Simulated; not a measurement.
**GaFe3N: which magnetic order is lowest**

Does GaFe3N prefer parallel or opposed moments?

Method: PBEsol; plane-wave spin-polarised DFT, collinear, default PAW files, self-consistent single point.

Most raw output is cut from this account.

### Step 1. The starting structure

It takes space group Pm-3m (No. 221, cubic). Conventional cell: a = 3.729 Å, b = 3.729 Å, c = 3.729 Å, α = 90.00°, β = 90.00°, γ = 90.00°. Nearest to Ga lie 12 Fe at 2.64 Å. Fe has 2 N at 1.86 Å nearest. Nearest to N lie 6 Fe at 1.86 Å. Farther neighbours and most contacts between anions are not listed.

Structure file:

```
Ga Fe N
1.0
     3.72874    0.00000    0.00000
     0.00000    3.72874    0.00000
     0.00000    0.00000    3.72874
Ga Fe N
1 3 1
Direct
  0.50000 0.50000 0.50000
  0.50000 0.00000 0.00000
  0.00000 0.50000 0.00000
  0.00000 0.00000 0.50000
  0.00000 0.00000 0.00000
```

### Step 2. Order 1, typed as ferro +++

The density is converged from the given moments; the state reached depends on that start.

All moments start parallel, the simplest order.

input.yaml

```yaml
crystal:
  lattice:
    - [3.728742, 0.0, 0.0]
    - [0.0, 3.728742, 0.0]
    - [0.0, 0.0, 3.728742]
  atoms:
    - { symbol: Ga, position: [0.5, 0.5, 0.5] }
    - { symbol: Fe, position: [0.5, 0.0, 0.0], spin: 2.8 }
    - { symbol: Fe, position: [0.0, 0.5, 0.0], spin: 2.8 }
    - { symbol: Fe, position: [0.0, 0.0, 0.5], spin: 2.8 }
    - { symbol: "N", position: [0.0, 0.0, 0.0] }
magnetization:
  spin_polarized: true
kpoints:
  mp_grid: { grid: [10, 10, 10] }
hamiltonian:
  xc: pbesol
scf:
  occupations: { method: fermi_dirac, width: 0.1 }
  lower_state_search: "off"
checkpoint:
  write: ground.run
  compress: false
  write_wavefunctions: false
  write_every: 100000
```

Started as:

```bash
> dft run input.yaml --threads 4 --pin off --max-ram 8192MiB --backend cpu --events-out ev --progress --plain --runs-dir out
```

It took 8 s on 4 threads of Arm Neoverse V1, shared host; peak memory 0.48 GiB; 27 s of CPU time.

Site moment by atom:

| atom | site moment (μB) |
| --- | --- |
| Ga1 | -0.08 |
| Fe2 | 1.17 |
| Fe3 | 1.17 |
| Fe4 | 1.17 |
| N5 | -0.02 |

The run ends ferromagnetic, with moments up to 1.17 μB.

### Step 3. Start 2: ferri ++−

Now an order with opposed moments, at the same cutoff and smearing.

input.yaml: that of step 2 with these lines changed.

```diff
@@ -9,3 +9,3 @@
     - { symbol: Fe, position: [0.0, 0.5, 0.0], spin: 2.8 }
-    - { symbol: Fe, position: [0.0, 0.0, 0.5], spin: 2.8 }
+    - { symbol: Fe, position: [0.0, 0.0, 0.5], spin: -2.8 }
     - { symbol: "N", position: [0.0, 0.0, 0.0] }
@@ -25 +25,6 @@
   write_every: 100000
+output:
+  write_density: true
+  write_potential: true
+  elf: true
+  volumetric_format: npy
```

The job ended after 27 s (4 threads; peak memory 0.68 GiB; 1.8 min of CPU time).

Site moment by atom:

| atom | site moment (μB) |
| --- | --- |
| Ga1 | -0.04 |
| Fe2 | 1.19 |
| Fe3 | 1.19 |
| Fe4 | -0.62 |
| N5 | -0.02 |

The run ends ferrimagnetic, with moments up to 1.19 μB, 2.38 meV an atom above the first run in free energy.

Spin density in the ac plane at fractional y = 0.000, with atoms of Fe and N within 0.2 Å of it.

Ten even steps from '_' (-1.6 e/Å³) to '@' (3.0 e/Å³), each cell a mean:
```
----------==**%%++==--------
------------==++==----------
----------------------------
----------------------------
::--------------------------
..::::------------------::::
__..::------------------::..
__..::------------------::..
::::----------------------::
----------------------------
----------------------------
------------======----------
----------==**##++----------
----------==##@@**----------
```
Columns run along a (3.7 Å), rows up along c (3.7 Å). Atoms in or near the plane, at fractional coordinates: Fe at (0.50, 0.00), Fe at (0.00, 0.50), N at (0.00, 0.00).

Valence density in the ac plane at fractional y = 0.000, with atoms of Fe and N within 0.2 Å of it. It is the smooth field of the valence electrons, not physical close to the nuclei.

Values in e/Å³, 14 rows by 14 columns, each cell a mean:
```
 3  3  2  1  1  6 17 22 13  4  1  1  2  3
 2  2  1  1  1  2  6  8  5  2  1  1  1  2
 1  1  1  0  0  1  1  2  1  1  0  0  1  1
 1  1  1  0  0  0  0  0  0  0  0  0  1  1
 5  3  1  0  0  0  0  0  0  0  0  1  2  4
18 11  4  1  0  0  0  0  0  0  0  1  5 13
31 19  6  1  0  0  0  0  0  0  0  2  8 22
23 14  5  1  0  0  0  0  0  0  0  1  6 17
 8  5  2  0  0  0  0  0  0  0  0  1  2  6
 2  1  1  0  0  0  0  0  0  0  0  0  1  1
 1  1  1  0  0  0  1  1  1  0  0  0  1  1
 2  2  1  1  1  2  5  6  4  1  1  1  1  2
 3  3  2  1  1  5 14 19 11  3  1  1  2  3
 4  3  2  1  2  8 23 31 18  5  1  1  2  3
```
Columns run along a (3.7 Å), rows up along c (3.7 Å). Atoms in or near the plane, at fractional coordinates: Fe at (0.50, 0.00), Fe at (0.00, 0.50), N at (0.00, 0.00).

ELF in the ac plane at fractional y = 0.000, with atoms of Fe and N within 0.2 Å of it. It is the smooth field of the valence electrons, not physical close to the nuclei.

Values, 14 rows by 14 columns, each cell a mean:
```
0.32 0.58 0.75 0.42 0.22 0.46 0.72 0.78 0.65 0.38 0.21 0.56 0.74 0.51
0.71 0.75 0.70 0.36 0.17 0.30 0.49 0.55 0.44 0.24 0.17 0.48 0.73 0.74
0.58 0.55 0.46 0.29 0.18 0.18 0.26 0.29 0.24 0.16 0.19 0.35 0.48 0.56
0.23 0.20 0.17 0.22 0.25 0.21 0.17 0.17 0.18 0.23 0.25 0.20 0.18 0.21
0.44 0.35 0.22 0.17 0.25 0.28 0.24 0.23 0.25 0.28 0.23 0.17 0.25 0.38
0.74 0.61 0.38 0.18 0.19 0.26 0.27 0.27 0.27 0.25 0.18 0.23 0.44 0.66
0.86 0.73 0.46 0.21 0.17 0.24 0.27 0.27 0.27 0.22 0.16 0.27 0.53 0.78
0.80 0.67 0.42 0.19 0.18 0.25 0.27 0.27 0.27 0.24 0.17 0.25 0.48 0.71
0.53 0.43 0.26 0.17 0.23 0.28 0.26 0.24 0.26 0.28 0.21 0.18 0.30 0.46
0.26 0.21 0.17 0.20 0.26 0.23 0.19 0.18 0.20 0.25 0.25 0.18 0.17 0.23
0.44 0.41 0.34 0.27 0.20 0.17 0.20 0.22 0.19 0.17 0.21 0.30 0.36 0.42
0.75 0.75 0.66 0.34 0.16 0.26 0.43 0.48 0.39 0.21 0.17 0.45 0.70 0.75
0.42 0.63 0.75 0.40 0.21 0.42 0.67 0.74 0.61 0.35 0.20 0.55 0.75 0.58
0.09 0.42 0.75 0.44 0.25 0.53 0.80 0.86 0.74 0.44 0.23 0.59 0.71 0.32
```
Columns run along a (3.7 Å), rows up along c (3.7 Å). Atoms in or near the plane, at fractional coordinates: Fe at (0.50, 0.00), Fe at (0.00, 0.50), N at (0.00, 0.00).

### Step 4. Run 3 (antiferro q=(0,1/2,1/2) +−+−+−)

Wavevectors q are in fractions of the reciprocal vectors of the first cell as typed.

This order needs a doubled cell of 10 atoms.

input.yaml, the sections that differ from step 3:

```yaml
crystal:
  lattice:
    - [3.728742, 0.0, 0.0]
    - [0.0, 7.457484, 0.0]
    - [0.0, 3.728742, 3.728742]
  atoms:
    - { symbol: Ga, position: [0.5, 0.0, 0.5] }
    - { symbol: Ga, position: [0.5, 0.5, 0.5] }
    - { symbol: Fe, position: [0.5, 0.0, 0.0], spin: 2.8 }
    - { symbol: Fe, position: [0.5, 0.5, 0.0], spin: -2.8 }
    - { symbol: Fe, position: [0.0, 0.25, 0.0], spin: 2.8 }
    - { symbol: Fe, position: [0.0, 0.75, 0.0], spin: -2.8 }
    - { symbol: Fe, position: [0.0, 0.75, 0.5], spin: 2.8 }
    - { symbol: Fe, position: [0.0, 0.25, 0.5], spin: -2.8 }
    - { symbol: "N", position: [0.0, 0.0, 0.0] }
    - { symbol: "N", position: [0.0, 0.5, 0.0] }
kpoints:
  mp_grid: { grid: [10, 5, 10] }
# magnetization, hamiltonian, scf, checkpoint: as in step 3
# output: removed
```

The job ended after 2 min (4 threads; peak memory 1.3 GiB; 8.1 min of CPU time).

Site moment by atom:

| atom | site moment (μB) |
| --- | --- |
| Ga1 | 0.00 |
| Ga2 | 0.00 |
| Fe3 | 1.23 |
| Fe4 | -1.23 |
| Fe5 | 0.00 |
| Fe6 | 0.00 |
| Fe7 | 0.00 |
| Fe8 | 0.00 |
| N9 | 0.00 |
| N10 | 0.00 |

The run ends antiferromagnetic, with moments up to 1.23 μB; some typed moments fell under 0.15 μB, 2.18 meV an atom below the first run in free energy.

### Step 5. Start 4: antiferro q=(0,0,1/2) +−+−+−

A self-consistent run from these starting moments shows which magnetic state they lead to.

The cell is doubled to 10 atoms to hold this order.

This run holds the same structure in another cell (b 7.457 → 3.729 Å, c 5.273 → 7.457 Å, α 45.0 → 90.0°).

input.yaml, the sections that differ from step 4:

```yaml
crystal:
  lattice:
    - [3.728742, 0.0, 0.0]
    - [0.0, 3.728742, 0.0]
    - [0.0, 0.0, 7.457484]
  atoms:
    - { symbol: Ga, position: [0.5, 0.5, 0.25] }
    - { symbol: Ga, position: [0.5, 0.5, 0.75] }
    - { symbol: Fe, position: [0.5, 0.0, 0.0], spin: 2.8 }
    - { symbol: Fe, position: [0.5, 0.0, 0.5], spin: -2.8 }
    - { symbol: Fe, position: [0.0, 0.5, 0.0], spin: 2.8 }
    - { symbol: Fe, position: [0.0, 0.5, 0.5], spin: -2.8 }
    - { symbol: Fe, position: [0.0, 0.0, 0.25], spin: 2.8 }
    - { symbol: Fe, position: [0.0, 0.0, 0.75], spin: -2.8 }
    - { symbol: "N", position: [0.0, 0.0, 0.0] }
    - { symbol: "N", position: [0.0, 0.0, 0.5] }
kpoints:
  mp_grid: { grid: [10, 10, 5] }
# magnetization, hamiltonian, scf, checkpoint: as in step 4
```

Wall time 61 s (4 threads); peak memory 0.94 GiB.

The run ends antiferromagnetic, with moments up to 1.16 μB, 1.12 meV an atom below the first run in free energy.

### Step 6. Order 5, typed as antiferro q=(0,0,1/2) +−−++−

This order needs a doubled cell of 10 atoms.

input.yaml: that of step 5 with these lines changed.

```diff
@@ -10,4 +10,4 @@
     - { symbol: Fe, position: [0.5, 0.0, 0.5], spin: -2.8 }
-    - { symbol: Fe, position: [0.0, 0.5, 0.0], spin: 2.8 }
-    - { symbol: Fe, position: [0.0, 0.5, 0.5], spin: -2.8 }
+    - { symbol: Fe, position: [0.0, 0.5, 0.0], spin: -2.8 }
+    - { symbol: Fe, position: [0.0, 0.5, 0.5], spin: 2.8 }
     - { symbol: Fe, position: [0.0, 0.0, 0.25], spin: 2.8 }
```

Run time: 58 s. Hardware: 4 threads; peak memory 0.94 GiB.

The run ends antiferromagnetic, with moments up to 1.09 μB, 0.701 meV an atom below the first run in free energy.

### Step 7. Energies of the orders

Lowest of the starts tried; no proof of the ground state; magnetic atoms are those with over 0.18 μB in the lowest state with moments; «order kept» is no where a typed moment turned over or fell under 0.15 μB. Ranking, by row:

| typed order | final state | order kept | energy over the lowest (meV an atom) | energy (meV a magnetic atom) | largest moment (μB) | net moment (μB a cell) | atoms |
| --- | --- | --- | --- | --- | --- | --- | --- |
| antiferro q=(0,1/2,1/2) +-+-+- | antiferromagnetic | no | 0 | 0 | 1.228 | 0 | 10 |
| antiferro q=(0,0,1/2) +-+-+- | antiferromagnetic | yes | 1.059 | 5.297 | 1.162 | 0 | 10 |
| antiferro q=(0,0,1/2) +--++- | antiferromagnetic | yes | 1.481 | 7.405 | 1.093 | 0 | 10 |
| ferro +++ | ferromagnetic | yes | 2.182 | 10.91 | 1.168 | 3.662 | 5 |
| ferri ++- | ferrimagnetic | yes | 4.564 | 22.82 | 1.192 | 1.836 | 5 |

### Step 8. What came out

| Property | Result |
| --- | --- |
| lowest state found | antiferromagnetic (typed antiferro q=(0,1/2,1/2) +−+−+−) |
| largest site moment in that state | 1.23 μB |
| net moment a cell in that state | 0 μB |
| next state | antiferromagnetic, 5.30 meV a magnetic atom higher |

What this shows: Of the runs that finished, the antiferromagnetic state from the start «antiferro q=(0,1/2,1/2) +−+−+−» lies lowest, with moments up to 1.23 μB, 5.3 meV a magnetic atom below the next, another antiferromagnetic state. 1 of 5 starts lost or turned typed moments, so their energies belong to the state reached, not the one typed. These are free energies at a smearing of 0.1 eV; extrapolated to zero width the step to the next state is 13.8 meV a magnetic atom.

To bear in mind: Only free energies at a smearing of 0.1 eV are compared; with states at the Fermi level the differences shift at zero width. Only 5 distinct collinear end states were compared; further patterns, canted and longer-period orders are not in the ranking. The cell is a computed entry of a database, at its computed volume; whether it is the phase that this substance takes at low temperature was not checked, so the results belong to this structure alone. The program's own search for lower states was off in the run that this rests on.

[Logs and program files are shortened in this print: banners, set-up blocks, solver, clock and traceback lines can be left out without a mark of their own.]

[Logs are printed without paths, hosts, clocks, repeated set-up lines and the standing remarks that a program may print on its own settings, such as how far it seeks lower states.]

[Hosts, paths, dates, database ids (printed as entryN), source tags and the programs' standing remarks are cut or masked in the printed files.]

[Where a cell is said to come from a database of computed structures, the database is the Materials Project.]
